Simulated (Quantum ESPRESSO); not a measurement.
## SrO: electronic free energy of the static lattice less the lowest against volume, fitted and tested on a withheld row

The database entry behind the starting cell differs from later determinations by our own check (about 0.5 % short), so it need not match the best structure at ambient conditions.

System: SrO, 1 Sr and 1 O in the cell, space group Fm-3m. From the study “SrO (Fm-3m): phonon deformation potentials, worked out”.

Method: DFT LDA, scalar-relativistic, plane waves, PseudoDojo norm-conserving pseudopotentials (Quantum ESPRESSO 7.5). Settings shared by all rows: cutoff 92 Ry, 8×8×8 k-mesh, fixed occupations, SCF threshold 1.00e-12 Ry.

Each row is one run; the cell is scaled evenly and the fractional positions agree within 0.0002.

Results; the value marked ? is withheld (times on 4 MPI ranks of Arm Neoverse V1, shared host):

```tsv
volume (Å³/atom)	electronic free energy of the static lattice less the lowest (meV/atom)	time
15.231	21.38	8.7 s
15.718	5.05	9 s
16.204	0.00	9.1 s
16.69	?	9.6 s
17.176	17.10	9.4 s
```

Q: Fit the rows given and predict the electronic free energy of the static lattice less the lowest at volume = 16.69 Å³/atom.

**Law.** Energy against volume follows the Birch–Murnaghan form, which is a polynomial in the Eulerian strain: second order (which fixes B′ at 4), a parabola in t = (V/16.204)^(−2/3) − 1. In symbols, E = c0 + c1 t + c2 t², with electronic free energy of the static lattice less the lowest in meV/atom.

**Fit.** Least squares on 4 rows gives c0 = -0.028943, c1 = 4.7209 and c2 = 11932.4.

```tsv
volume (Å³/atom)	t	computed	fit	computed − fit
15.231	0.042148	21.38	21.367	0.013
15.718	0.020509	5.05	5.087	-0.037
16.204	0	0.00	-0.029	0.029
17.176	-0.038092	17.10	17.105	-0.005
```

The slope vanishes at t = -1.98e-4, so the minimum lies at V = 16.204 × (1 + t)^(−3/2) = 16.21 Å³/atom. There B = V d²E/dV² = (4/9)(1 + t)² (d²E/dt²) / V = 105 GPa.

**Prediction.** At volume = 16.69 Å³/atom, t = -0.019508, so the law predicts 4.420 meV/atom. The computed value is 4.50 meV/atom, 0.080 above the prediction. The row lies between fitted rows, so this is an interpolation.

[Host names and launcher messages were left out of these logs when they were recorded.]

[Logs are printed without paths, hosts, clocks, repeated set-up lines and the standing remarks that a program may print on its own settings, such as how far it seeks lower states.]

[Hosts, paths, dates, database ids (printed as entryN), source tags and the programs' standing remarks are cut or masked in the printed files.]
